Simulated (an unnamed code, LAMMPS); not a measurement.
# Settings and their price: aqueous Zn2+ and SO4 2-, 2.2 mol of salt per kg of water at 330 K (165 atoms)

Density of this cell: 1.35 g/cm³. The cell holds 165 atoms: 59 O, 2 S, 102 H and 2 Zn. Cell: a = 11.508 Å, b = 11.508 Å, c = 11.508 Å, α = 90.0°, β = 90.0°, γ = 90.0°. 51 H2O, 2 Zn2+, 2 SO4 2- placed at random, at 1.35 g/cm³; overlaps pushed apart, then 10 ps at 420 K with divalent ions of Li, Roberts, Chakravorty and Merz (J. Chem. Theory Comput. 9, 2733 (2013)); MMFF94 bonds, angles, torsions, charges and radii (Halgren, J. Comput. Chem. 17, 490 (1996)) in harmonic and 12-6 forms; SPC/E water (Berendsen, Grigera and Straatsma, J. Phys. Chem. 91, 6269 (1987)). Snapshot after 20 ps at 330 K and fixed volume.

Geometry: as in the input.

Reference run: Kohn-Sham DFT, PBE+D4, PAW (set soft_2), plane waves (unnamed code), cutoff 420 eV, Γ point, fermi-dirac smearing of 0.05 eV.

```
r.m.s. force component                           : 0.9621 eV/Å
pressure                                         : 2.266 GPa
gap (highest filled to lowest empty level) : 3.74 eV
SCF cycles                                       : 9
time                                             : 35 s on 4 threads of Arm Neoverse V1, shared host
```

Q: Estimate how much each variant changes the results, and its time and memory.
- own harder PAW set (930 eV)
- cutoff 300 eV
- functional RPBE+D4
- dispersion off
- support functions low
- k-mesh 2×2×2

Differences are against the plane-wave reference (Kohn-Sham DFT, PBE+D4, PAW (set soft_2), plane waves), whose r.m.s. force component is 0.962 eV/Å. Energies are set beside the reference only for runs with its functional, potentials and electron count. The program adds a Pulay correction for the finite basis to its stress, so pressure follows the cutoff otherwise than in a code without one. Times are for 4 threads of Arm Neoverse V1, shared host. The reference's time includes grids, which some other runs skip.

| run | Δ force, r.m.s. (meV/Å) | share of r.m.s. force (%) | Δ energy (meV/atom) | Δ pressure (GPa) | Δ gap (eV) | cycles | time | host memory (GiB) |
| --- | --- | --- | --- | --- | --- | --- | --- | --- |
| reference | - | - | - | - | - | 9 | 35 s | 2.1 |
| own harder PAW set (930 eV) | 11.6 | 1.21 | - | -0.0659 | 0.0315 | 12 | 2 min | 6.2 |
| cutoff 300 eV | 41.2 | 4.28 | 192 | -0.183 | 0.014 | 10 | 25 s | 1.5 |
| functional RPBE+D4 | 72.9 | 7.58 | - | 0.326 | 0.163 | 9 | 32 s | 2.1 |
| dispersion off | 7.76 | 0.807 | - | 0.793 | 0 | 9 | 28 s | 2.1 |
| support functions low | 12.3 | 1.28 | -6.13 | -0.0845 | 5.0e-4 | 16 | 3.7 min | 3.7 |
| k-mesh 2×2×2 | 1.05 | 0.109 | -0.282 | 0.001 | -0.0085 | 9 | 4.3 min | 6.2 |

Among the changes of functional, dispersion, potentials or spin set against this reference, functional RPBE+D4 moves the forces most, by 73 meV/Å r.m.s. (7.6 %). Among numerical settings the force difference runs from 1.1 meV/Å (k-mesh 2×2×2) to 41 meV/Å (cutoff 300 eV). At 165 atoms the run with support functions low takes roughly 6.4 times the time of plane waves (whose run also made extra analyses, so the like-for-like ratio is larger), in 16 SCF cycles against 9. Differences between support functions and plane waves include what basis error the plane-wave run still has. 

[Logs are printed without paths, hosts, clocks, repeated set-up lines and the standing remarks that a program may print on its own settings, such as how far it seeks lower states.]

[Hosts, paths, dates, database ids (printed as entryN), source tags and the programs' standing remarks are cut or masked in the printed files.]

[The MMFF94 radii named for the starting cell were scaled by 0.96; in molecules described by MMFF94, hydrogen bound to N, O or S took a small fixed 12-6 site in their place.]
